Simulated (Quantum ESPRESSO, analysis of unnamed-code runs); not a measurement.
# A hop of S in Al2ZnS4 (Fd-3m), charge +2 (Quantum ESPRESSO)

How high is the barrier when S changes place in Al2ZnS4 (Fd-3m)? The case: V_S hop (3.3 Å), charge +2, in a cell of 56 host atoms with 1 S taken out.

Method: Quantum ESPRESSO plane-wave DFT, PBEsol, GBRV 1.5 PBEsol potentials; nudged elastic band between two relaxed defect structures at fixed charge in a uniform background, in Quantum ESPRESSO 7.5.

## (1) The structure

The cell holds 55 atoms: 16 Al, 8 Zn and 31 S. Its edges and angles: a = 9.976 Å, b = 9.976 Å, c = 9.976 Å, α = 90.0°, β = 90.0°, γ = 90.0°. It derives from Al2ZnS4 (space group Fd-3m). Nearest the centre at fractional (0.500, 0.616, 0.500): S55 at 1.66 Å, Al6 at 1.75 Å, Al12 at 1.77 Å, S32 at 2.82 Å, S50 at 2.85 Å, Al15 at 2.97 Å, Al1 at 2.98 Å, S43 at 3.15 Å. The cell carries charge +2.

The cell's shortest repeat is 10.0 Å.

## (2) Relaxation of the start point, charge +2

A barrier is counted from a minimum, so both ends are relaxed first. Small random displacements break the symmetry of the ideal sites, so that the defect can distort if it gains by it. The charge of +2 is set by the electron count, and a uniform background keeps the cell neutral.

Input file pw.in:

```
&CONTROL
  calculation = 'relax'
  prefix = 'pwscf'
  outdir = './tmp'
  pseudo_dir = './pseudo'
  tprnfor = .true.
  disk_io = 'low'
  nstep = 70
  forc_conv_thr = 0.00078
  etot_conv_thr = 0.0001
/
&SYSTEM
  ibrav = 0
  nat = 55
  ntyp = 3
  ecutwfc = 40
  ecutrho = 324
  nbnd = 200
  occupations = 'fixed'
  tot_charge = 2
  nosym = .true.
/
&ELECTRONS
  conv_thr = 6d-08
  electron_maxstep = 100
  mixing_beta = 0.5
/
&IONS
  ion_dynamics = 'bfgs'
/
ATOMIC_SPECIES
Al    26.9815 al_pbesol_v1.uspp.F.UPF
Zn    65.3800 zn_pbesol_v1.uspp.F.UPF
S     32.0600 s_pbesol_v1.4.uspp.F.UPF
CELL_PARAMETERS angstrom
   9.9758085331    0.0000000000    0.0000000000
   0.0000000000    9.9758085331    0.0000000000
   0.0000000000    0.0000000000    9.9758085331
ATOMIC_POSITIONS crystal
Al     0.3724543311    0.3750081805    0.6233989984
Al     0.3759225299    0.8778139482    0.1244762276
Al     0.8720399936    0.3755306445    0.1249780490
Al     0.8758788080    0.8761124772    0.6276521301
Al     0.3777880414    0.1239170597    0.8753126792
Al     0.3775564906    0.6263772097    0.3742181099
Al     0.8739730186    0.1221754469    0.3751044619
Al     0.8751341000    0.6275155004    0.8733574477
Al     0.1224466740    0.1245065342    0.6234897944
Al     0.1268547818    0.6273245272    0.1254472818
Al     0.6243880088    0.1262074369    0.1276853801
Al     0.6234934102    0.6259557544    0.6274208312
Al     0.1233176596    0.3774913114    0.8749175280
Al     0.1260821031    0.8722013429    0.3747993145
Al     0.6238032978    0.3770173621    0.3731180178
Al     0.6220156849    0.8746950343    0.8752110981
Zn     0.2506674317    0.2503639193    0.2470903951
Zn     0.2499146255    0.7480798633    0.7523128964
Zn     0.7483657250    0.2521354233    0.7486535916
Zn     0.7506329677    0.7519065783    0.2522378593
Zn    -0.0025119951   -0.0016456800    0.0001591267
Zn    -0.0008621859    0.5009605546    0.4972838127
Zn     0.4976589064   -0.0016713648    0.5008772249
Zn     0.5020759650    0.4994100626   -0.0020942889
S      0.3868594226    0.1149955857    0.1167349697
S      0.8833033116    0.1152165832    0.6130672505
S      0.8866276567    0.6157304823    0.1175302895
S      0.3649678445    0.3676185496    0.8636050425
S      0.3631118149    0.8668045916    0.3651715378
S      0.8685523782    0.3644968447    0.3658521583
S      0.8661447754    0.8642761600    0.8633571228
S      0.3861426065    0.3853269157    0.3822536574
S      0.3847034789    0.8814924981    0.8854638778
S      0.8816200886    0.3847196850    0.8856812960
S      0.8840067016    0.8865267271    0.3859088751
S      0.3642328194    0.1337071954    0.6316356991
S      0.3677251035    0.6343929207    0.1364774109
S      0.8663026934    0.1314154097    0.1328584962
S      0.8666144698    0.6325118820    0.6316780537
S      0.1315918015    0.3643984184    0.6334322182
S      0.1367469429    0.8672319528    0.1335647674
S      0.6333927147    0.3682022370    0.1323403096
S      0.6329205560    0.8686438676    0.6341726498
S      0.1325471719    0.1366302088    0.8653748819
S      0.1345168237    0.6361489646    0.3680633953
S      0.6315350363    0.1331871383    0.3646500209
S      0.6312866730    0.6350842192    0.8655625881
S      0.1142713488    0.3865343620    0.1151172731
S      0.1131907710    0.8831771990    0.6149326279
S      0.6158909168    0.3837972541    0.6188751005
S      0.6150808183    0.8838578270    0.1187710773
S      0.1165704347    0.1181373597    0.3859858535
S      0.1165116421    0.6176910581    0.8817941553
S      0.6160185149    0.1142863274    0.8815714799
S      0.6182797482    0.6151161149    0.3824670520
K_POINTS gamma
```

Launch:

```console
$ OMP_NUM_THREADS=1 mpirun -n 4 pw.x -in pw.in > pw.out
```

What it wrote:

```text
[shortened: banners, details of potentials and solvers, and blank lines are left out]
     gamma-point specific algorithms are used
     one sub-group per band group will be used
     scalapack distributed-memory algorithm (size of sub-group:  2*  2 procs)
     bravais-lattice index     =            0
     lattice parameter (alat)  =      18.8515  a.u.
     unit-cell volume          =    6699.4772 (a.u.)^3
     number of atoms/cell      =           55
     number of atomic types    =            3
     number of electrons       =       392.00
     number of Kohn-Sham states=          200
     kinetic-energy cutoff     =      40.0000  Ry
     charge density cutoff     =     324.0000  Ry
     scf convergence threshold =      6.0E-08
     mixing beta               =       0.5000
     number of iterations used =            8  plain     mixing
     energy convergence thresh.=      1.0E-04
     force convergence thresh. =      7.8E-04
     Exchange-correlation= SLA  PW   PSX  PSC
                           (   1   4  10   8   0   0   0)
     nstep                     =           70
     crystal axes: (cart. coord. in units of alat)
               a(1) = (   1.000000   0.000000   0.000000 )
               a(2) = (   0.000000   1.000000   0.000000 )
               a(3) = (   0.000000   0.000000   1.000000 )
     PseudoPot. # 1 for Al read from file:
     al_pbesol_v1.uspp.F.UPF
     Pseudo is Ultrasoft + core correction, Zval =  3.0
[...]
PseudoPot. # 2 for Zn read from file:
     zn_pbesol_v1.uspp.F.UPF
     Pseudo is Ultrasoft, Zval = 20.0
[...]
PseudoPot. # 3 for S  read from file:
     s_pbesol_v1.4.uspp.F.UPF
     Pseudo is Ultrasoft + core correction, Zval =  6.0
[...]
atomic species   valence    mass     pseudopotential
     Al                3.00    26.98150     Al( 1.00)
     Zn               20.00    65.38000     Zn( 1.00)
     S                 6.00    32.06000     S ( 1.00)
     No symmetry found
     site n.     atom                  positions (alat units)
         1        Al     tau(   1) = (   0.3724543   0.3750082   0.6233990  )
         2        Al     tau(   2) = (   0.3759225   0.8778139   0.1244762  )
         3        Al     tau(   3) = (   0.8720400   0.3755306   0.1249780  )
         4        Al     tau(   4) = (   0.8758788   0.8761125   0.6276521  )
         5        Al     tau(   5) = (   0.3777880   0.1239171   0.8753127  )
         6        Al     tau(   6) = (   0.3775565   0.6263772   0.3742181  )
         7        Al     tau(   7) = (   0.8739730   0.1221754   0.3751045  )
         8        Al     tau(   8) = (   0.8751341   0.6275155   0.8733574  )
[...]
number of k points=     1
                       cart. coord. in units 2pi/alat
        k(    1) = (   0.0000000   0.0000000   0.0000000), wk =   2.0000000
     Dense  grid:   329879 G-vectors     FFT dimensions: ( 120, 120, 120)
     Smooth grid:   114304 G-vectors     FFT dimensions: (  75,  75,  75)
     starting charge     393.9602, renormalised to     392.0000
     Self-consistent Calculation
     iteration #  1     ecut=    40.00 Ry     beta= 0.50
     total energy              =   -4545.27419209 Ry
     estimated scf accuracy    <       2.65293570 Ry
     iteration #  2     ecut=    40.00 Ry     beta= 0.50
     total energy              =   -4545.43057777 Ry
     estimated scf accuracy    <       1.40018570 Ry
     iteration #  3     ecut=    40.00 Ry     beta= 0.50
     total energy              =   -4545.86116391 Ry
     estimated scf accuracy    <       0.55031593 Ry
[...]
estimated scf accuracy    <       0.00001501 Ry
[... 144 further cycles ...]
     iteration #  5     ecut=    40.00 Ry     beta= 0.50
     total energy              =   -4546.03259559 Ry
     estimated scf accuracy    <          5.4E-09 Ry
     iteration #  6     ecut=    40.00 Ry     beta= 0.50
     total energy              =   -4546.03259559 Ry
     estimated scf accuracy    <          8.3E-10 Ry
     iteration #  7     ecut=    40.00 Ry     beta= 0.50
     End of self-consistent calculation
          k = 0.0000 0.0000 0.0000 ( 14273 PWs)   bands (ev):
  -118.7325-118.3468-118.3466-118.3463-118.2939-118.2938-118.2934-118.2666
   -73.1312 -73.0248 -73.0247 -72.6813 -72.6810 -72.6808 -72.6767 -72.6766
   -72.6763 -72.6685 -72.6683 -72.6681 -72.6293 -72.6292 -72.6288 -72.6203
   -72.6203 -72.6199 -72.6177 -72.6177 -72.6172 -72.5963 -72.5943 -72.5942
    -7.5677  -6.8316  -6.8299  -6.8162  -6.7680  -6.7669  -6.6825  -6.0767
    -5.8447  -5.8437  -5.8082  -5.7911  -5.7902  -5.7390  -5.7385  -5.6984
    -5.6880  -5.6544  -5.6538  -5.5724  -5.5714  -5.5658  -5.4165  -5.2171
    -5.2164  -5.1045  -5.1043  -5.0517  -5.0512  -5.0455  -5.0402  -0.4436
    -0.3678  -0.3677  -0.1636  -0.1559  -0.1547  -0.1070  -0.0910  -0.0908
[...]
highest occupied, lowest unoccupied level (ev):     6.2820    8.3447
!    total energy              =   -4546.03259559 Ry
     estimated scf accuracy    <          1.2E-10 Ry
     The total energy is the sum of the following terms:
     one-electron contribution =   -4158.98782799 Ry
     hartree contribution      =    2227.32498785 Ry
     xc contribution           =    -662.42083088 Ry
     ewald contribution        =   -1951.94892457 Ry
     convergence has been achieved in   7 iterations
     Forces acting on atoms (cartesian axes, Ry/au):
     atom    1 type  1   force =     0.00039272   -0.00015757   -0.00003873
     atom    2 type  1   force =     0.00004271    0.00028223    0.00016364
     atom    3 type  1   force =     0.00014059    0.00019704   -0.00017499
     atom    4 type  1   force =    -0.00010124    0.00033812   -0.00014152
     atom    5 type  1   force =     0.00006161    0.00038585    0.00008639
     atom    6 type  1   force =    -0.00006215   -0.00013324   -0.00011705
     atom    7 type  1   force =     0.00029604   -0.00010743    0.00019765
     atom    8 type  1   force =    -0.00006318   -0.00026736    0.00024019
[...]
Total force =     0.003445     Total SCF correction =     0.000030
     Energy error            =      3.3E-05 Ry
     Gradient error          =      8.1E-04 Ry/Bohr
     number of scf cycles    =  19
     number of bfgs steps    =  18
     energy             old  =   -4546.0325621738 Ry
     energy             new  =   -4546.0325955899 Ry
     CASE: energy            _new < energy            _old
     new trust radius        =       0.0057521983 bohr
     new conv_thr            =       0.0000000006 Ry
ATOMIC_POSITIONS (crystal)
Al               0.3764452690        0.3430954195        0.6227385029
Al               0.3748597902        0.8788192683        0.1254961265
Al               0.8742397546        0.3752389961        0.1253232227
Al               0.8739483542        0.8786905197        0.6246647049
Al               0.3747715754        0.1260496193        0.8781552824
Al               0.3768169635        0.6234465557        0.3425508274
Al               0.8741646291        0.1257481046        0.3746927758
Al               0.8740092665        0.6252733428        0.8782844517
[...]
Self-consistent Calculation
     iteration #  1     ecut=    40.00 Ry     beta= 0.50
     total energy              =   -4546.03261183 Ry
     estimated scf accuracy    <       0.00000467 Ry
     iteration #  2     ecut=    40.00 Ry     beta= 0.50
     total energy              =   -4546.03261268 Ry
     estimated scf accuracy    <       0.00000186 Ry
     iteration #  3     ecut=    40.00 Ry     beta= 0.50
     total energy              =   -4546.03261306 Ry
     estimated scf accuracy    <       0.00000018 Ry
[...]
estimated scf accuracy    <       0.00000004 Ry
     iteration #  5     ecut=    40.00 Ry     beta= 0.50
     total energy              =   -4546.03261310 Ry
     estimated scf accuracy    <          4.6E-09 Ry
     iteration #  6     ecut=    40.00 Ry     beta= 0.50
     total energy              =   -4546.03261310 Ry
     estimated scf accuracy    <          1.1E-09 Ry
     iteration #  7     ecut=    40.00 Ry     beta= 0.50
     End of self-consistent calculation
          k = 0.0000 0.0000 0.0000 ( 14273 PWs)   bands (ev):
  -118.7309-118.3467-118.3464-118.3463-118.2949-118.2944-118.2941-118.2665
   -73.1295 -73.0233 -73.0232 -72.6811 -72.6809 -72.6808 -72.6767 -72.6764
   -72.6763 -72.6683 -72.6681 -72.6680 -72.6303 -72.6297 -72.6295 -72.6214
   -72.6209 -72.6206 -72.6188 -72.6183 -72.6180 -72.5962 -72.5943 -72.5942
    -7.5680  -6.8322  -6.8310  -6.8156  -6.7678  -6.7673  -6.6819  -6.0763
    -5.8437  -5.8425  -5.8081  -5.7918  -5.7915  -5.7382  -5.7379  -5.6989
    -5.6881  -5.6554  -5.6551  -5.5727  -5.5722  -5.5662  -5.4179  -5.2166
    -5.2162  -5.1038  -5.1037  -5.0526  -5.0523  -5.0467  -5.0408  -0.4433
    -0.3671  -0.3668  -0.1621  -0.1560  -0.1554  -0.1071  -0.0895  -0.0894
[...]
highest occupied, lowest unoccupied level (ev):     6.2814    8.3456
!    total energy              =   -4546.03261310 Ry
     estimated scf accuracy    <          1.8E-10 Ry
     The total energy is the sum of the following terms:
     one-electron contribution =   -4159.12597286 Ry
     hartree contribution      =    2227.39269982 Ry
     xc contribution           =    -662.42155372 Ry
     ewald contribution        =   -1951.87778635 Ry
     convergence has been achieved in   7 iterations
     Forces acting on atoms (cartesian axes, Ry/au):
     atom    1 type  1   force =     0.00035356    0.00037731   -0.00007222
     atom    2 type  1   force =    -0.00007321    0.00032684    0.00013475
     atom    3 type  1   force =    -0.00001404    0.00014871   -0.00008343
     atom    4 type  1   force =    -0.00017762    0.00041440    0.00002042
     atom    5 type  1   force =    -0.00002133    0.00026594    0.00028288
     atom    6 type  1   force =    -0.00006765   -0.00016483    0.00028633
     atom    7 type  1   force =     0.00010403    0.00007803    0.00016307
     atom    8 type  1   force =    -0.00012414   -0.00013008    0.00031368
[...]
Total force =     0.002690     Total SCF correction =     0.000047
     Energy error            =      1.8E-05 Ry
     Gradient error          =      5.4E-04 Ry/Bohr
     bfgs converged in  20 scf cycles and  19 bfgs steps
     (criteria: energy <  1.0E-04 Ry, force <  7.8E-04 Ry/Bohr)
     End of BFGS Geometry Optimization
     Final energy             =   -4546.0326130991 Ry
Begin final coordinates
ATOMIC_POSITIONS (crystal)
Al               0.3764452690        0.3430954195        0.6227385029
Al               0.3748597902        0.8788192683        0.1254961265
Al               0.8742397546        0.3752389961        0.1253232227
Al               0.8739483542        0.8786905197        0.6246647049
Al               0.3747715754        0.1260496193        0.8781552824
Al               0.3768169635        0.6234465557        0.3425508274
Al               0.8741646291        0.1257481046        0.3746927758
Al               0.8740092665        0.6252733428        0.8782844517
[...]
End final coordinates
   JOB DONE.
```

Wall time 11 min (4 MPI ranks of Arm Neoverse V2, shared host); peak memory 2.1 GiB.

Relaxation path:

```csv
step,energy less that of the first step (eV)
0,0.0000
1,-0.6085
2,-1.0569
3,-1.4200
4,-1.5427
5,-1.6672
6,-1.7816
7,-1.8713
8,-1.9157
9,-1.9538
10,-1.9744
11,-1.9867
12,-1.9933
13,-1.9978
14,-2.0002
15,-2.0017
16,-2.0028
17,-2.0036
18,-2.0040
19,-2.0043
```

The atoms that moved most (Å):

| atom | dx | dy | dz | length |
| --- | --- | --- | --- | --- |
| Zn18 | -0.390 | 0.411 | 0.363 | 0.673 |
| Al12 | 0.333 | -0.026 | -0.045 | 0.337 |
| Al1 | 0.040 | -0.318 | -0.007 | 0.321 |
| Al6 | -0.007 | -0.029 | -0.316 | 0.317 |
| S37 | -0.017 | -0.003 | -0.199 | 0.200 |
| S36 | 0.016 | -0.166 | 0.019 | 0.168 |
| S39 | 0.162 | 0.016 | 0.019 | 0.164 |
| S55 | -0.086 | 0.032 | 0.075 | 0.119 |

Neighbours of S55 at the end:

| atom | distance (Å) |
| --- | --- |
| Zn20 | 2.367 |
| Al6 | 2.371 |
| Al12 | 2.372 |
| Al15 | 2.431 |
| S50 | 3.214 |
| S32 | 3.214 |
| S43 | 3.435 |
| S29 | 3.436 |

This step gave:

| Property | Result |
| --- | --- |
| highest filled level | 6.281 eV |
| lowest empty level | 8.346 eV |
| r.m.s. move of the farther half of the atoms | 0.05128 Å |
| largest move from the ideal geometry of this structure, a common shift of the far atoms taken out | 0.6692 Å |

The relaxation gained 2.004 eV and ended with a largest force component of 0.014 eV/Å.

[end of part 1 of 3]

[Logs are printed without paths, hosts, clocks, repeated set-up lines and the standing remarks that a program may print on its own settings, such as how far it seeks lower states.]

[Hosts, paths, dates, database ids (printed as entryN), source tags and the programs' standing remarks are cut or masked in the printed files.]
